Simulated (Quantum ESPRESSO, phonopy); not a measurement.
## SrO: gap against volume, fitted and tested on a withheld row

The database entry behind the starting cell differs from later determinations by our own check (about 0.5 % short), so it need not match the best structure at ambient conditions.

System: SrO, 1 Sr and 1 O in the cell, space group Fm-3m. From the study “SrO (Fm-3m): a volume series of phonon spectra”.

Method: DFT PBE+D3(BJ), scalar-relativistic, plane waves, GBRV ultrasoft pseudopotentials (Quantum ESPRESSO 7.5). Settings shared by all rows: cutoff 45 Ry. The q-mesh is coarse, and the expansion can converge slowly with it.

Results; the value marked ? is withheld:

```
volume (Å³/atom)  gap (eV)
          16.561     3.309
          16.817     3.318
          17.073         ?
          17.329     3.331
          17.585     3.336
          17.927     3.341
```

Fit the rows given and predict the gap at volume = 17.073 Å³/atom.

**Law.** While the same band edges bound the gap, it moves smoothly with the deformation; a parabola in u = ln(V/17.329) holds the slope and its change. In symbols, E_g = c0 + c1 u + c2 u², with gap in eV.

**Fit.** Least squares on 5 rows gives c0 = 3.33113, c1 = 0.3728 and c2 = -2.47041.

```
volume (Å³/atom)          u  computed     fit  computed − fit
          16.561  -0.045331     3.309  3.3092         -0.0002
          16.817  -0.029991     3.318  3.3177          0.0003
          17.329          0     3.331  3.3311         -0.0001
          17.585   0.014665     3.336  3.3361         -0.0001
          17.927   0.033927     3.341  3.3409          0.0001
```

The slope at u = 0 is 0.373 eV per unit of ln V, the volume deformation potential of the gap.

**Prediction.** At volume = 17.073 Å³/atom, u = -0.014883, so the law predicts 3.3250 eV. The computed value is 3.325 eV, within one unit of its last digit of the prediction. The row lies between fitted rows, so this is an interpolation. The miss is of the size of the rounding of the printed values.

Wall times in the study that this comes from, which may hold more runs than are used here (PBE+D3(BJ), SrO, cutoff 45 Ry), on shared hosts:

| program | run | atoms | k-mesh | supercell | hardware | runs | wall time |
| --- | --- | --- | --- | --- | --- | --- | --- |
| Quantum ESPRESSO's pw.x | SCF | 2 | 6×6×6 | – | 4 MPI ranks of Arm Neoverse V2 | 1 | 2.2 s |
| Quantum ESPRESSO's pw.x | cell relaxation | 2 | 8×8×8 | – | 4 MPI ranks of Arm Neoverse V2 | 1 | 13 s |
| Quantum ESPRESSO's pw.x | SCF | 2 | 8×8×8 | – | 4 MPI ranks of Arm Neoverse V2 | 6 | 4.4 to 5.9 s each |
| Quantum ESPRESSO's d3hess.x | Hessian of the dispersion term | 2 | 8×8×8 | – | 1 thread of Arm Neoverse V2 | 5 | 1.5 to 1.6 s each |
| Quantum ESPRESSO's ph.x | phonons by linear response | 2 | 8×8×8 | – | 4 MPI ranks of Arm Neoverse V2 | 6 | 39 to 42 s each |
| Quantum ESPRESSO's pw.x | SCF | 16 in the unit cell | 3×3×3 | 2×2×2 | 2 MPI ranks of Arm Neoverse V2 | 7 | 1.7 to 2.2 min each |

Each time is that of one step. Some steps read the files of earlier runs, which need not all be listed here.

[Logs are printed without paths, hosts, clocks, repeated set-up lines and the standing remarks that a program may print on its own settings, such as how far it seeks lower states.]

[Hosts, paths, dates, database ids (printed as entryN), source tags and the programs' standing remarks are cut or masked in the printed files.]

[A step with changed settings may run another functional than the one named; its input shows which.]
